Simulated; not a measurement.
GeS sheet (Pmn2_1):

```xyz
4
Lattice="4.5172 0.0000 0.0000 0.0000 3.6422 0.0000 0.0000 0.0000 17.5700" Properties=species:S:1:pos:R:3 pbc="T T T"
Ge   -0.0155    0.0000   10.0692
Ge    2.2431    1.8211    7.5008
S     0.6028    0.0000    7.7255
S     2.8614    1.8211    9.8445
```

Question: How large are the leading components of χ(2) far below the gap, by density functional theory with PBE, without spin-orbit coupling?

Answer: By program:

```json
{"component": "xxx", "unnamed code, PBE, with local fields (nm·pm/V)": "80.3"}
{"component": "xyy", "unnamed code, PBE, with local fields (nm·pm/V)": "14.6"}
```

Sizes are given without sign. The space group Pmn2_1 has no centre of inversion. A semilocal gap that is too small makes χ(2) too large.

Run times and hardware (PBE, GeS, 4 atoms, k-mesh 6×7×1, cutoff 420 eV), all on 4 threads of Intel Xeon Platinum 8488C (Sapphire Rapids), shared host:

| run | wall time |
| --- | --- |
| cell relaxation | 21 s |
| SCF and bands | 5.5 s |
| dielectric response | 8.5 min |

[Logs are printed without paths, hosts, clocks, repeated set-up lines and the standing remarks that a program may print on its own settings, such as how far it seeks lower states.]
